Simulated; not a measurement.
# Charge state 0 of V_O-V_Mg in MgO (Fm-3m), part 2 of 2

One charge state (0) of a complex in MgO (Fm-3m), run in a cell of 54 host atoms with 1 O and 1 Mg taken out.

Plane-wave PAW DFT, r2SCAN; relaxation and single points of a defect supercell.

So far: Set-up; Relaxing the atoms, r2SCAN.

### 3. Single point on the relaxed structure

Level of this step: plane-wave PAW DFT, r2SCAN; single point of a neutral defect supercell on the structure relaxed with r2SCAN; PAW set soft_1.

The relaxed structure is kept and the sampling changed to a 2×2×2 shifted mesh. This run also reports how far each state near the gap is spread.

The sampling is now a 2×2×2 shifted mesh.

q0.point/input.yaml

```yaml
crystal:
  checkpoint: "../q0.relax.run"
  host: checkpoint
basis:
  ecutwfc: 500
  xc_grid: 2
hamiltonian:
  xc: r2scan
  pseudopotentials: { kind: paw, paw: { folder: soft_1 } }
kpoints:
  mp_grid: { grid: [2, 2, 2], shift: [0.5, 0.5, 0.5] }
scf:
  occupations: { method: fermi_dirac, width: 0.01 }
  max_iter: 80
output:
  forces: true
  eigenvalues: true
  charged_corrections:
    epsilon: 3.24
    static_epsilon: 10.37
    defect_position: [0.416667, 0.583333, 0.583333]
  eigenstates: { localisation: true }
  populations: true
  band_densities: [{ bands: [v1, v1] }, { bands: [c1, c1] }]
  write_density: true
  write_potential: true
  volumetric_format: npy
checkpoint:
  read: "../q0.relax.run"
  write: "../q0.point.run"
  compress: false
  write_wavefunctions: false
  write_every: 100000
```

The run is started by

```sh
$ dft run input.yaml --threads 4 --pin off --max-ram 7536MiB --backend cpu --events-out ev --progress --plain --runs-dir out
```

Numbers of over 12 decimals in the logs are rounded to 6 here.

The log of the run:

```text
[...]
crystal.checkpoint: the structure is that of <dir>, a `relax` run, at its step 5: its result, under r2scan at a charge of 0 e; 52 atoms read, 0 with a starting moment; crystal.structure_sha256 for this input is
[...]
Crystal: 52 atoms, lattice volume = 502.776 Å³
Basis set: ecut = 500 eV, 12675 PW (Γ), exchange–correlation on 144×144×144 points (8 copies of the dense FFT grid, shifted against one another)
Bands: 260, of which v1, the nominal top of the filled ones, is band 208 counted from 1 (207 counted from 0)
Symmetry: 1 space group operations
[...]
k-points: 4 of 8 (time reversal used)
[...]
SCF iter   7: F=-64952.180447 eV  HF=-64952.180447 eV  |F-HF|=2.62e-10  |Δ(HF+E_count)|=  7.28e-10  Δρ=1.44e-6  dr2=1.14e-8  dr2_τ=6.60e-10  ethr=2.40e-11  ⟨swp⟩=10.8  Hψ=6462  notcnv=0
SCF 1 converged in 7 iterations: F = -64952.180447 eV  dr2 = 1.14e-8
[...]
SCF converged after 7 iterations
Free energy (F): -64952.180447 eV
[...]
Internal energy: -64952.180447 eV  (E = F + TS)
E sigma→0 (E₀):  -64952.180447 eV
Fermi energy:    9.014552 eV
[...]
--- Forces (eV/Å), atoms counted from 1 ---
  atom   1  Mg     0.00150746    -0.00324106    -0.00066766
  atom   2  O     -0.00406937    -0.00950903    -0.00668840
  [... 9 atoms left out ...]
  atom  12  O      0.02215759     0.00901497     0.03955260
  [... 3 atoms left out ...]
  atom  16  O      0.02365671     0.03366879     0.01001561
  [... 8 atoms left out ...]
  atom  25  Mg     0.00192580     0.00602024     0.01615376
  [... 2 atoms left out ...]
  atom  28  Mg    -0.00715247    -0.00451428     0.03584366
  atom  29  O      0.01228480    -0.04193169    -0.01405733
  [... 2 atoms left out ...]
  atom  32  Mg    -0.00235295     0.03978276    -0.00008952
  atom  33  O      0.01068132    -0.01387901    -0.03701310
  [... 11 atoms left out ...]
  atom  45  Mg     0.00142705    -0.03580833     0.00489230
  [... 3 atoms left out ...]
  atom  49  Mg     0.00496476     0.00112936    -0.04106721
  [... 1 atom left out ...]
  atom  51  Mg    -0.00780910    -0.00605154    -0.00448732
  [... 1 atom left out ...]
  max |Σ_I F_I| component: 4.24e-3 eV/Å
--- Band table (eV) ---
[...]
[... further k-points left out ...]
--- Löwdin populations: 52 sites ---
  site symbol       q [e]
     0     Mg      8.4286
     1      O      7.4212
  [... 9 atoms left out ...]
    11      O      7.4269
  [... 3 atoms left out ...]
    15      O      7.4267
  [... 8 atoms left out ...]
    24     Mg      8.4335
  [... 2 atoms left out ...]
    27     Mg      8.4447
    28      O      7.4267
  [... 2 atoms left out ...]
    31     Mg      8.4447
    32      O      7.4267
  [... 11 atoms left out ...]
    44     Mg      8.4447
  [... 3 atoms left out ...]
    48     Mg      8.4447
  [... 1 atom left out ...]
    50     Mg      8.4333
  [... 1 atom left out ...]
  spilling = 0.008684 (of n_electrons = 416.000000)
--- Band densities, each state counted as filled ---
  window                                       electrons  max residual (eV)  cut levels
  bands: [v1, v1]                               2.000000             2.9e-9           0
  bands: [c1, c1]                               2.000000             3.8e-4           0
```

Elapsed: 60 s, on 4 threads of Arm Neoverse V1, shared host; peak memory 3.3 GiB.

Under r2SCAN at a 2×2×2 shifted mesh the largest force component on this structure is 0.05 eV/Å.

States next to the filling edge at the first k-point, on the run's own zero (eigenstates.tsv). The participation number counts the atoms that a state is spread over, of 52; bands count from 0.

| spin | band | energy (eV) | occupation | participation | largest share on | share |
| --- | --- | --- | --- | --- | --- | --- |
| both | 202 | 6.883 | 2.00 | 22.1 | O18 | 0.08 |
| both | 203 | 6.934 | 2.00 | 12.1 | O29 | 0.12 |
| both | 204 | 7.075 | 2.00 | 11.0 | O18 | 0.18 |
| both | 205 | 7.287 | 2.00 | 7.9 | O16 | 0.22 |
| both | 206 | 7.342 | 2.00 | 7.8 | O29 | 0.23 |
| both | 207 | 7.391 | 2.00 | 5.3 | O18 | 0.40 |
| both | 208 | 10.637 | 0.00 | 11.9 | Mg43 | 0.13 |
| both | 209 | 13.746 | 0.00 | 50.1 | Mg43 | 0.03 |
| both | 210 | 14.943 | 0.00 | 30.3 | Mg45 | 0.07 |
| both | 211 | 15.249 | 0.00 | 16.6 | Mg49 | 0.10 |
| both | 212 | 15.565 | 0.00 | 31.0 | Mg43 | 0.08 |

Under r2SCAN at the first k-point of a 2×2×2 shifted mesh, the highest filled state is spread over 5 of 52 atoms, and the lowest empty one, 3.25 eV above it, is spread over 12 of 52 atoms.

Löwdin populations of the atoms near the centre, and their excess over far atoms of the same element, which can also hold differences between inequivalent host sites (the log counts sites from 0):

| atom | distance from the centre (Å) | electrons | excess |
| --- | --- | --- | --- |
| O29 | 2.45 | 7.427 | -0.001 |
| O12 | 2.45 | 7.427 | -0.001 |
| O33 | 2.46 | 7.427 | -0.001 |
| O16 | 2.46 | 7.427 | -0.001 |
| Mg45 | 2.50 | 8.445 | 0.007 |
| Mg28 | 2.50 | 8.445 | 0.007 |
| Mg49 | 2.50 | 8.445 | 0.007 |
| Mg32 | 2.50 | 8.445 | 0.007 |

Smooth density of the highest filled band in the ac plane at fractional y = 0.583, through the centre.

Values in units of 1e-2 Å⁻³, 13 rows by 16 columns, each cell a mean:
```
0.1 0.1 0.1 0.0 0.0 0.1 0.2 0.1 0.0 0.0 0.0 0.0 0.0 0.0 0.0 0.0
0.2 0.9 1.3 0.3 0.0 0.3 1.6 1.7 0.2 0.0 0.0 0.3 0.3 0.2 0.0 0.0
0.1 1.1 4.1 2.0 0.2 0.1 1.6 4.7 1.9 0.1 0.0 0.2 0.6 0.4 0.2 0.0
0.0 0.1 1.0 1.2 0.4 0.0 0.2 1.1 1.2 0.2 0.0 0.0 0.1 0.1 0.1 0.1
0.0 0.0 0.0 0.1 0.1 0.0 0.0 0.1 0.1 0.1 0.0 0.0 0.0 0.0 0.0 0.0
0.0 0.0 0.0 0.0 0.0 0.0 0.0 0.0 0.0 0.0 0.0 0.0 0.0 0.0 0.0 0.0
0.0 0.1 0.1 0.0 0.0 0.0 0.0 0.0 0.0 0.0 0.0 0.0 0.1 0.1 0.0 0.0
0.0 0.0 0.1 0.1 0.0 0.0 0.0 0.0 0.0 0.0 0.0 0.0 0.1 0.1 0.0 0.0
0.0 0.0 0.0 0.0 0.0 0.0 0.0 0.0 0.0 0.0 0.0 0.0 0.0 0.0 0.0 0.0
0.1 0.1 0.0 0.0 0.0 0.0 0.0 0.0 0.0 0.0 0.0 0.0 0.0 0.0 0.0 0.0
0.1 0.5 0.5 0.1 0.0 0.0 0.1 0.1 0.0 0.0 0.0 0.0 0.1 0.1 0.0 0.0
0.0 0.1 0.4 0.1 0.0 0.0 0.0 0.1 0.1 0.0 0.0 0.0 0.1 0.2 0.1 0.0
0.0 0.0 0.0 0.0 0.0 0.0 0.0 0.0 0.0 0.0 0.0 0.0 0.0 0.0 0.0 0.0
```
Columns run along a (8.9 Å), rows up along c (8.9 Å).

Smooth density of the lowest empty band in the ac plane at fractional y = 0.583, through the centre.

Ten even steps from '0' (0.00 Å⁻³) to '9' (0.12 Å⁻³), each cell a mean:
```
0000000000000000000000000
0000000000000000000000000
0000000000000000000000000
0000000000000000000000000
0000000000000000000000000
0000000000000000000000000
0000000000000000000000000
0000000000000000000000000
0000000011110000000000000
0000000122322100000000000
0000000134554321000000000
0000000135677642000000000
0000000136899874100000000
0000000025899986300000000
0000000003578986310000000
0000000000246665310000000
0000000000012333100000000
0000000000000111000000000
0000000000000000000000000
0000000000000000000000000
0000000000000000000000000
0000000000000000000000000
0000000000000000000000000
0000000000000000000000000
```
Columns run along a (8.9 Å), rows up along c (8.9 Å).

Valence density in the ac plane at fractional y = 0.583, through the centre. It is the smooth field of the valence electrons, not physical close to the nuclei.

Ten even steps from '_' (0.0 e/Å³) to '@' (1.8 e/Å³), each cell a mean:
```
..--::__________..--::____________..::..__________
__......__________......__________......__________
..::--::..________..::--::..______..::--::..______
..::++++::..______..::++++::..____..--**##--..____
__::==**==..________..==**==::____..::**@@**::..__
....::====::__________::====::........--**++--....
++==........____________........==++....::::::....
++##::__________________________--##--____________
..::..____________________________....____________
__......__________________________......__________
__::----::________________________..::--::..______
__::++##++::______________________..==##**--..____
__..==@@@@==..____________________..--##@@**::____
....::++**==::..____________________..--**++::....
==::....::::......________________......::::::....
++++..____..____....______________....____....__..
..::..____________....______________....__________
__......__________..::....________........________
..::----..________..====--..______..--==--..______
..::**##++..______..++%%##--..____..==%%##--..____
__::++@@%%--..____..--##@@++::____..--##@@++::____
__..::++**==....____..--++==::........--++==::..__
--::..::::::....--::__....::....--++::..::::......
++##::__....__..++%%::__________::##==..__________
```
Columns run along a (8.9 Å), rows up along c (8.9 Å).

From the caveats of place-levels on the r2SCAN run of this state at a 2×2×2 shifted mesh, each cut to its opening words:

- charge 0: its alignment with the host at atomic sites is doubtful: the cell is too small to show whether the defect's potential has decayed: take a larger one
- charge 0: the far atoms show a dipole or second moment of the defect's charge, for which the correction takes or leaves out 5.402 eV: further moments aren't read, and [...]

### 4. What came out

```yaml
charge: 0
total_moment: none, the run has no spin polarisation
energy_gained_in_the_first_finished_relaxation_of_this_state_as_set_up: 3.20 eV, from the randomly displaced start
largest_displacement_from_the_ideal_sites: 0.19 Å
atoms_nearest_to_the_centre: O 2.45, O 2.45, O 2.46, O 2.46, Mg 2.50, Mg 2.50, Mg 2.50, Mg 2.50 Å
highest_filled_state_at_the_first_k_point: spread over 5 of 52 atoms
lowest_empty_state_at_the_first_k_point: 3.25 eV above it, spread over 12 of 52 atoms
```

**Reading.** At charge 0 the cell relaxes by 3.20 eV from its start (a figure that depends in part on that start) in its first finished relaxation; after the last one (r2SCAN) atoms stand up to 0.19 Å from the ideal sites; at the first k-point the highest filled state is spread over 5 of 52 atoms and the lowest empty one lies 3.25 eV above it. place-levels (r2SCAN) holds charge 0 at 0 μB (lowest) and 2 μB (2.66 eV over the lowest), and puts (+1/0) at 0.00 eV (with band filling) and (0/−1) at 3.03 eV above the valence top, with a gap of 5.68 eV. The energy fell by 3.202 eV from the randomly displaced start; against the sites as typed, Mg49 ends farthest off, by 0.19 Å, once the mean shift is taken out. Keep in mind: the images are only 8.9 Å apart; r2SCAN makes the gap too small and tends to spread out bound carriers.

[Logs are printed without paths, hosts, clocks, repeated set-up lines and the standing remarks that a program may print on its own settings, such as how far it seeks lower states.]

[Hosts, paths, dates, database ids (printed as entryN), source tags and the programs' standing remarks are cut or masked in the printed files.]

[A defect's name tells the site on which it was built; relaxed atoms can leave that site.]

[For some hosts the program warned that the k-mesh of the response run may be too coarse for force constants and the static dielectric constant; such warnings are not shown here.]
